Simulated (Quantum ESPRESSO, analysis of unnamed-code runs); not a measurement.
# Vibrations at H_i in Al2O3 (R-3c) from displaced atoms (Quantum ESPRESSO)

Aim: the highest vibrational modes at H_i in Al2O3 (R-3c), charge +1, from forces under small displacements. Model: a cell of 80 host atoms with 1 H put in.

Main program and level: Quantum ESPRESSO 7.5; Quantum ESPRESSO plane-wave DFT, PBE, GBRV 1.5 PBE potentials; relaxation and finite-displacement force constants of a defect supercell.

## Step 1: Set-up

The cell holds 81 atoms: 32 Al, 48 O and 1 H. Cell: a = 10.377 Å, b = 10.377 Å, c = 10.377 Å, α = 55.3°, β = 55.3°, γ = 55.3°. It derives from Al2O3. Nearest the centre at fractional (0.526, 0.352, 0.449): H81 at 0.01 Å, O49 at 0.94 Å, Al2 at 0.96 Å, O18 at 2.14 Å, O47 at 2.19 Å, O20 at 2.23 Å, Al53 at 2.24 Å, O26 at 2.24 Å. The cell carries charge +1.

The host's cell was relaxed beforehand at this level; the supercell's shortest repeat is 9.6 Å, and it is sampled at the zone centre.

## Step 2: Relaxation

Harmonic modes want a structure without forces; the start is slightly displaced and has no symmetry.

Contents of pw.in:

```
&CONTROL
  calculation = 'relax'
  prefix = 'pwscf'
  outdir = './tmp'
  pseudo_dir = './pseudo'
  tprnfor = .true.
  disk_io = 'low'
  nstep = 90
  forc_conv_thr = 0.00047
  etot_conv_thr = 0.0001
/
&SYSTEM
  ibrav = 0
  A = 10.37721586
  nat = 81
  ntyp = 3
  ecutwfc = 45
  ecutrho = 360
  nbnd = 200
  occupations = 'smearing'
  smearing = 'fd'
  degauss = 0.00073499
  tot_charge = 1
  nosym = .true.
/
&ELECTRONS
  conv_thr = 8d-08
  electron_maxstep = 100
  mixing_beta = 0.5
/
&IONS
  ion_dynamics = 'bfgs'
/
ATOMIC_SPECIES
Al    26.9815 al_pbe_v1.uspp.F.UPF
O     15.9990 o_pbe_v1.2.uspp.F.UPF
H      1.0080 h_pbe_v1.4.uspp.F.UPF
CELL_PARAMETERS alat
   0.4640994933    0.2679479724    0.8442840425
  -0.4640994933    0.2679479724    0.8442840425
   0.0000000000   -0.5358959449    0.8442840425
ATOMIC_POSITIONS alat
Al     0.0000017782    0.0004318290    0.8199929497
Al    -0.0012873277   -0.0006572150    1.0778164870
[... 3 atom lines left out ...]
O      0.1620071518    0.0089728377    0.7380870653
[... 4 atom lines left out ...]
Al    -0.0022117721   -0.2686385526    1.2411168059
[... 2 atom lines left out ...]
Al    -0.0001614623   -0.2677882993    0.8682710710
[... 1 atom line left out ...]
O      0.1587657507   -0.2557898914    1.1610630816
[... 1 atom line left out ...]
O      0.0693140964   -0.1229504095    0.9506531379
[... 1 atom line left out ...]
O     -0.0889899817   -0.1318946386    1.1599139059
Al    -0.2317561150    0.1333042870    1.2427151934
[... 3 atom lines left out ...]
O     -0.1427647759   -0.0001406258    0.9516365308
O     -0.0700511222    0.1444168730    1.1603577914
[... 2 atom lines left out ...]
O     -0.3033825538   -0.0125262210    1.1608739044
[... 3 atom lines left out ...]
Al    -0.2339156998   -0.1334728691    1.0290199637
Al    -0.2349917626   -0.1344140998    1.2890200751
[... 3 atom lines left out ...]
O     -0.1602505957    0.0094217134    1.3718471145
[... 2 atom lines left out ...]
Al     0.2321788369    0.1331196699    1.2423597827
[... 2 atom lines left out ...]
Al     0.2331435928    0.1327518419    0.8693048878
O      0.3221935042   -0.0022214556    0.9516251604
O      0.3951358062    0.1447947323    1.1604946195
O      0.0708165543    0.1216485631    0.9514075269
O      0.3023126480    0.2787898434    0.9486728582
O      0.1600971362   -0.0127627844    1.1627076200
O      0.1418725460    0.2693441874    1.1609098188
[... 2 atom lines left out ...]
Al     0.2300570522   -0.1351402614    1.0338511174
Al     0.2310794962   -0.1354976518    1.2908084940
[... 2 atom lines left out ...]
O      0.0710137503   -0.1447865843    1.3708741221
O      0.3037547633    0.0101363249    1.3717550062
[... 3 atom lines left out ...]
Al    -0.0004363419    0.2677290645    1.9235660500
Al     0.0017006127    0.2689316336    1.0320132585
Al    -0.0008146280    0.2659503720    1.2916934186
O      0.0913514456    0.1337705958    1.3727448483
[... 7 atom lines left out ...]
Al    -0.0003553021    0.0000557010    1.4523583875
[... 3 atom lines left out ...]
O     -0.1624461999   -0.0121974836    1.7943860475
[... 2 atom lines left out ...]
O     -0.0900838236    0.1339537066    2.0030788599
H      0.0798393561   -0.0043897224    1.1198843505
K_POINTS gamma
```

Run with:

```bash
OMP_NUM_THREADS=1 mpirun -n 4 pw.x -in pw.in > pw.out
```

Output:

```text
[shortened: banners, details of potentials and solvers, and blank lines are left out]
     gamma-point specific algorithms are used
     one sub-group per band group will be used
     scalapack distributed-memory algorithm (size of sub-group:  2*  2 procs)
     bravais-lattice index     =            0
     lattice parameter (alat)  =      19.6101  a.u.
     unit-cell volume          =    4750.5135 (a.u.)^3
     number of atoms/cell      =           81
     number of atomic types    =            3
     number of electrons       =       384.00
     number of Kohn-Sham states=          200
     kinetic-energy cutoff     =      45.0000  Ry
     charge density cutoff     =     360.0000  Ry
     scf convergence threshold =      8.0E-08
     mixing beta               =       0.5000
     number of iterations used =            8  plain     mixing
     energy convergence thresh.=      1.0E-04
     force convergence thresh. =      4.7E-04
     Exchange-correlation=  SLA  PW   PBX  PBC
                           (   1   4   3   4   0   0   0)
     nstep                     =           90
     crystal axes: (cart. coord. in units of alat)
               a(1) = (   0.464099   0.267948   0.844284 )
               a(2) = (  -0.464099   0.267948   0.844284 )
               a(3) = (   0.000000  -0.535896   0.844284 )
     PseudoPot. # 1 for Al read from file:
     al_pbe_v1.uspp.F.UPF
     Pseudo is Ultrasoft + core correction, Zval =  3.0
[...]
PseudoPot. # 2 for O  read from file:
     o_pbe_v1.2.uspp.F.UPF
     Pseudo is Ultrasoft + core correction, Zval =  6.0
[...]
PseudoPot. # 3 for H  read from file:
     h_pbe_v1.4.uspp.F.UPF
     Pseudo is Ultrasoft, Zval =  1.0
     atomic species   valence    mass     pseudopotential
     Al                3.00    26.98150     Al( 1.00)
     O                 6.00    15.99900     O ( 1.00)
     H                 1.00     1.00800     H ( 1.00)
     No symmetry found
     site n.     atom                  positions (alat units)
         1        Al     tau(   1) = (   0.0000018   0.0004318   0.8199929  )
         2        Al     tau(   2) = (  -0.0012873  -0.0006572   1.0778165  )
         3        Al     tau(   3) = (   0.0000869   0.0019372   0.1864647  )
         4        Al     tau(   4) = (  -0.0008969   0.0007081   0.4465527  )
[...]
number of k points=     1  Fermi-Dirac smearing, width (Ry)=  0.0007
                       cart. coord. in units 2pi/alat
        k(    1) = (   0.0000000   0.0000000   0.0000000), wk =   2.0000000
     Dense  grid:   273920 G-vectors     FFT dimensions: ( 120, 120, 120)
     Smooth grid:    96819 G-vectors     FFT dimensions: (  90,  90,  90)
     starting charge     384.9210, renormalised to     384.0000
     Self-consistent Calculation
     iteration #  1     ecut=    45.00 Ry     beta= 0.50
     total energy              =   -1771.13464018 Ry
     estimated scf accuracy    <      17.58349828 Ry
     iteration #  2     ecut=    45.00 Ry     beta= 0.50
     total energy              =   -1776.31583940 Ry
     estimated scf accuracy    <       1.72889208 Ry
     iteration #  3     ecut=    45.00 Ry     beta= 0.50
     total energy              =   -1776.41153638 Ry
     estimated scf accuracy    <       0.18155329 Ry
[...]
c_bands:  1 eigenvalues not converged
[...]
estimated scf accuracy    <       0.00007036 Ry
     iteration #  8     ecut=    45.00 Ry     beta= 0.50
     total energy              =   -1776.46100535 Ry
     estimated scf accuracy    <       0.00001333 Ry
     iteration #  9     ecut=    45.00 Ry     beta= 0.50
     total energy              =   -1776.46100978 Ry
     estimated scf accuracy    <       0.00000120 Ry
     iteration # 10     ecut=    45.00 Ry     beta= 0.50
     End of self-consistent calculation
          k = 0.0000 0.0000 0.0000 ( 12117 PWs)   bands (ev):
   -16.3899 -11.5784 -10.9136 -10.8065 -10.6800 -10.6585 -10.5384 -10.5111
   -10.5010 -10.4369 -10.4189 -10.3900 -10.2828  -9.9806  -9.9002  -9.8151
    -9.7321  -9.6997  -9.6592  -9.6066  -9.5758  -9.5037  -9.4466  -9.3531
    -9.3367  -9.2608  -9.2188  -9.1689  -9.1512  -9.1183  -9.0889  -9.0673
[...]
the Fermi energy is     8.0501 ev
!    total energy              =   -1776.46100988 Ry
     estimated scf accuracy    <       0.00000008 Ry
     smearing contrib. (-TS)   =       0.00000000 Ry
     internal energy E=F+TS    =   -1776.46100988 Ry
     The total energy is F=E-TS. E is the sum of the following terms:
     one-electron contribution =    -325.64052519 Ry
     hartree contribution      =     441.13588128 Ry
     xc contribution           =    -498.92559141 Ry
     ewald contribution        =   -1393.03077455 Ry
     convergence has been achieved in  10 iterations
     Forces acting on atoms (cartesian axes, Ry/au):
     atom    1 type  1   force =    -0.01383141   -0.00192896   -0.02830858
     atom    2 type  1   force =    -1.24236782    0.06325818   -0.64782331
     atom    3 type  1   force =     0.00497676   -0.01032448   -0.00354699
     atom    4 type  1   force =     0.00575800   -0.01102161   -0.00057179
[...]
Total force =     1.886297     Total SCF correction =     0.000175
     BFGS Geometry Optimization
     Energy error            =      3.6E+00 Ry
     Gradient error          =      1.2E+00 Ry/Bohr
     number of scf cycles    =   1
     number of bfgs steps    =   0
     energy             new  =   -1776.4610098822 Ry
     new trust radius        =       0.5000000000 bohr
     new conv_thr            =       0.0000000800 Ry
ATOMIC_POSITIONS (alat)
Al              -0.0002496636        0.0003967623        0.8194783268
Al              -0.0238723878        0.0004927583        1.0660396780
Al               0.0001774087        0.0017495577        0.1864002241
Al              -0.0007922057        0.0005076918        0.4465423314
[...]
Self-consistent Calculation
[...]
k = 0.0000 0.0000 0.0000 ( 12117 PWs)   bands (ev):
[...]
the Fermi energy is     9.2101 ev
!    total energy              =   -1777.27103349 Ry
[...]
convergence has been achieved in   5 iterations
     Forces acting on atoms (cartesian axes, Ry/au):
[...]
Total force =     0.001886     Total SCF correction =     0.000018
[...]
number of scf cycles    =  50
     number of bfgs steps    =  48
     energy             old  =   -1777.2710257856 Ry
     energy             new  =   -1777.2710334947 Ry
     CASE: energy            _new < energy            _old
     new trust radius        =       0.0013927864 bohr
[...]
ATOMIC_POSITIONS (alat)
[...]
Self-consistent Calculation
     iteration #  1     ecut=    45.00 Ry     beta= 0.50
     total energy              =   -1777.27103818 Ry
     estimated scf accuracy    <       0.00000217 Ry
     iteration #  2     ecut=    45.00 Ry     beta= 0.50
     total energy              =   -1777.27103832 Ry
     estimated scf accuracy    <       0.00000024 Ry
     iteration #  3     ecut=    45.00 Ry     beta= 0.50
     total energy              =   -1777.27103835 Ry
     estimated scf accuracy    <       0.00000002 Ry
     iteration #  4     ecut=    45.00 Ry     beta= 0.50
     total energy              =   -1777.27103836 Ry
     estimated scf accuracy    <          3.6E-09 Ry
     iteration #  5     ecut=    45.00 Ry     beta= 0.50
     End of self-consistent calculation
          k = 0.0000 0.0000 0.0000 ( 12117 PWs)   bands (ev):
   -12.4153 -11.5328 -10.7524 -10.6786 -10.6372 -10.5974 -10.5595 -10.5480
   -10.5318 -10.5237 -10.5214 -10.4957 -10.2575  -9.9656  -9.8903  -9.8063
    -9.7235  -9.6813  -9.6505  -9.5467  -9.5296  -9.5013  -9.4358  -9.3221
    -9.2801  -9.2717  -9.2427  -9.2048  -9.1721  -9.1631  -9.1566  -9.1467
[...]
the Fermi energy is     9.2106 ev
!    total energy              =   -1777.27103836 Ry
     estimated scf accuracy    <          1.6E-10 Ry
     smearing contrib. (-TS)   =       0.00000000 Ry
     internal energy E=F+TS    =   -1777.27103836 Ry
     The total energy is F=E-TS. E is the sum of the following terms:
     one-electron contribution =    -324.06806770 Ry
     hartree contribution      =     440.67219742 Ry
     xc contribution           =    -498.83886667 Ry
     ewald contribution        =   -1395.03630141 Ry
     convergence has been achieved in   5 iterations
     Forces acting on atoms (cartesian axes, Ry/au):
     atom    1 type  1   force =     0.00005249    0.00007566   -0.00001401
     atom    2 type  1   force =     0.00005208    0.00001775    0.00022612
     atom    3 type  1   force =    -0.00020612   -0.00004986   -0.00003658
     atom    4 type  1   force =     0.00006745   -0.00015139    0.00006198
[...]
Total force =     0.001452     Total SCF correction =     0.000016
     Energy error            =      4.9E-06 Ry
     Gradient error          =      3.0E-04 Ry/Bohr
     bfgs converged in  51 scf cycles and  49 bfgs steps
     (criteria: energy <  1.0E-04 Ry, force <  4.7E-04 Ry/Bohr)
     End of BFGS Geometry Optimization
     Final energy             =   -1777.2710383590 Ry
Begin final coordinates
ATOMIC_POSITIONS (alat)
Al              -0.0006508979        0.0000560646        0.8134469180
Al              -0.0111225355        0.0034384934        1.0652959158
Al              -0.0009443016        0.0003956735        0.1850995821
Al               0.0019671724        0.0017804045        0.4445106724
[...]
End final coordinates
   JOB DONE.
```

It took 24 min on 4 MPI ranks of Arm Neoverse V1, shared host; peak memory 1.6 GiB; 1.6 h of CPU time.

The steps of the relaxation (22 of 51):

```csv
step,energy less that of the first step (eV)
0,0.0000
2,-3.8360
5,-9.0483
7,-9.2906
10,-9.5809
12,-9.9628
14,-10.3099
17,-10.7185
19,-10.8225
21,-10.8718
24,-10.9110
26,-10.9316
29,-10.9540
31,-10.9628
33,-10.9690
36,-10.9771
38,-10.9860
40,-11.0022
43,-11.0163
45,-11.0196
48,-11.0208
50,-11.0210
```

The atoms that moved most (Å):

```csv
atom,dx,dy,dz,length
H81,0.114,-0.270,1.259,1.292
O49,-0.135,0.109,0.033,0.176
Al2,-0.102,0.043,-0.130,0.171
Al54,0.128,-0.067,0.049,0.153
O57,0.037,0.075,-0.075,0.112
Al41,0.030,0.100,0.037,0.111
Al53,0.016,-0.053,-0.081,0.098
O25,-0.033,-0.009,-0.071,0.079
```

From the first step to the last the energy fell by 11.021 eV, and the largest move was 1.29 Å (H81).

## Step 3: Displaced atoms

Forces at +u and −u give one row of force constants by a central difference; the threshold is tighter, since small differences of forces are read.

4 atoms, the light atom and those nearest to it (O49, Al54, O57 and H81) are moved by ±0.015 Å along x, y and z, one at a time: 24 runs. The first:

Contents of pw.in:

```
&CONTROL
  calculation = 'scf'
  prefix = 'pwscf'
  outdir = './tmp'
  pseudo_dir = './pseudo'
  tprnfor = .true.
  disk_io = 'low'
/
&SYSTEM
  ibrav = 0
  A = 10.37721586
  nat = 81
  ntyp = 3
  ecutwfc = 45
  ecutrho = 360
  nbnd = 200
  occupations = 'smearing'
  smearing = 'fd'
  degauss = 0.00073499
  tot_charge = 1
  nosym = .true.
/
&ELECTRONS
  conv_thr = 2d-09
  electron_maxstep = 100
  mixing_beta = 0.5
  startingpot = 'file'
  startingwfc = 'file'
/
ATOMIC_SPECIES
Al    26.9815 al_pbe_v1.uspp.F.UPF
O     15.9990 o_pbe_v1.2.uspp.F.UPF
H      1.0080 h_pbe_v1.4.uspp.F.UPF
CELL_PARAMETERS alat
   0.4640994933    0.2679479724    0.8442840425
  -0.4640994933    0.2679479724    0.8442840425
   0.0000000000   -0.5358959449    0.8442840425
ATOMIC_POSITIONS alat
Al    -0.0006508979    0.0000560647    0.8134469180
Al    -0.0111225355    0.0034384934    1.0652959158
[... 15 atom lines left out ...]
O      0.0702691179   -0.1220148995    0.9481238913
[... 1 atom line left out ...]
O     -0.0894403132   -0.1318070244    1.1573888995
[... 26 atom lines left out ...]
O      0.0684205938    0.1236816327    0.9465977076
[... 1 atom line left out ...]
O      0.1485689243   -0.0022892239    1.1658425978
[... 31 atom lines left out ...]
H      0.0908156282   -0.0304554873    1.2411700156
K_POINTS gamma
```

Output:

```text
[shortened: banners, details of potentials and solvers, and blank lines are left out]
[banner, memory and clock lines left out]
     gamma-point specific algorithms are used
     one sub-group per band group will be used
     bravais-lattice index     =            0
     lattice parameter (alat)  =      19.6101  a.u.
     unit-cell volume          =    4750.5135 (a.u.)^3
     number of atoms/cell      =           81
     number of atomic types    =            3
     number of electrons       =       384.00
     number of Kohn-Sham states=          200
     kinetic-energy cutoff     =      45.0000  Ry
     charge density cutoff     =     360.0000  Ry
     scf convergence threshold =      2.0E-09
     mixing beta               =       0.5000
     number of iterations used =            8  plain     mixing
     Exchange-correlation=  SLA  PW   PBX  PBC
                           (   1   4   3   4   0   0   0)
     crystal axes: (cart. coord. in units of alat)
[...]
The initial density is read from file :
     ./tmp/pwscf.save/charge-density
     Self-consistent Calculation
     iteration #  1     ecut=    45.00 Ry     beta= 0.50
     total energy              =   -1777.26688673 Ry
     estimated scf accuracy    <       0.02571065 Ry
     iteration #  2     ecut=    45.00 Ry     beta= 0.50
[...]
total energy              =   -1777.27086017 Ry
     estimated scf accuracy    <       0.00000001 Ry
     iteration #  8     ecut=    45.00 Ry     beta= 0.50
[...]
k = 0.0000 0.0000 0.0000 ( 12117 PWs)   bands (ev):
   -12.3804 -11.5284 -10.7526 -10.6774 -10.6363 -10.5978 -10.5604 -10.5484
[...]
the Fermi energy is     9.2176 ev
!    total energy              =   -1777.27086018 Ry
     estimated scf accuracy    <          1.7E-09 Ry
[...]
convergence has been achieved in   8 iterations
     Forces acting on atoms (cartesian axes, Ry/au):
     atom    1 type  1   force =     0.00001457    0.00002681   -0.00020838
[...]
Total force =     0.018727     Total SCF correction =     0.000082
```

The job ended after 34 s (4 MPI ranks; peak memory 1.2 GiB; 2.3 min of CPU time).

Force on H81 when it is itself moved (eV/Å):

```csv
move,Fx,Fy,Fz
−x,0.2293,0.0545,-0.1761
+x,-0.2363,-0.0608,0.1933
−y,0.0562,0.0713,-0.0853
+y,-0.0589,-0.0677,0.0877
−z,-0.1980,-0.0939,0.3265
+z,0.1720,0.0796,-0.3001
```

The 24 runs took 13 min together.

## Step 4: The modes

The force constants among the moved atoms are symmetrised, corrected on the diagonal by the sum over all atoms, weighted by the masses and diagonalised.

Frequencies (cm⁻¹): 339, 376, 390, 417, 432, 472, 510, 532, 617, 920, 1257, 3053.

The highest, neighbours within 1.3 cm⁻¹ together:

```csv
mode (cm⁻¹),modes,mostly on,share
3053,1,H81,0.94
1257,1,H81,0.97
920,1,H81,0.86
617,1,O57,0.81
532,1,2 O atoms,0.66
510,1,2 O atoms,0.77
472,1,O49,0.58
432,1,2 O atoms,0.71
```

With one mass changed (modes that lie mostly on that atom and can be followed):

```csv
atom,new mass (u),mode (cm⁻¹),with the new mass (cm⁻¹),old over new
H81,2.014,3053,2224,1.373
H81,2.014,1257,904,1.391
H81,2.014,920,708,1.299
```

## Step 5: What came out

```json
{
 "atoms displaced": "4",
 "highest modes": "3053, 1257, 920, 617 cm⁻¹",
 "highest mode lies on": "H81, share 0.94"
}
```

The highest mode lies at 3053 cm⁻¹, with a share of 0.94 on H81. In the relaxed cell the nearest neighbours of H81 are O49 at 1.02 Å, O57 at 1.70 Å and Al54 at 2.04 Å. A mass of 2.01 u on H81 moves the 3053 cm⁻¹ mode to 2224 cm⁻¹, a ratio of 1.373 against 1.414 for the atom alone on a fixed wall. The host's spectrum isn't part of this session; modes inside it are discrete here only because the other atoms are held. The runs told in this session's steps took 38 min of wall time together, on 4 MPI ranks. Limits: harmonic modes at zero temperature, one cell at the zone centre, and PBE's own bond lengths, which move frequencies by a few per cent; hydrogen in a bridge or a short hydrogen bond is strongly anharmonic, and modes on the outer displaced atoms depend on the cut.

[Logs are printed without paths, hosts, clocks, repeated set-up lines and the standing remarks that a program may print on its own settings, such as how far it seeks lower states.]

[Hosts, paths, dates, database ids (printed as entryN), source tags and the programs' standing remarks are cut or masked in the printed files.]
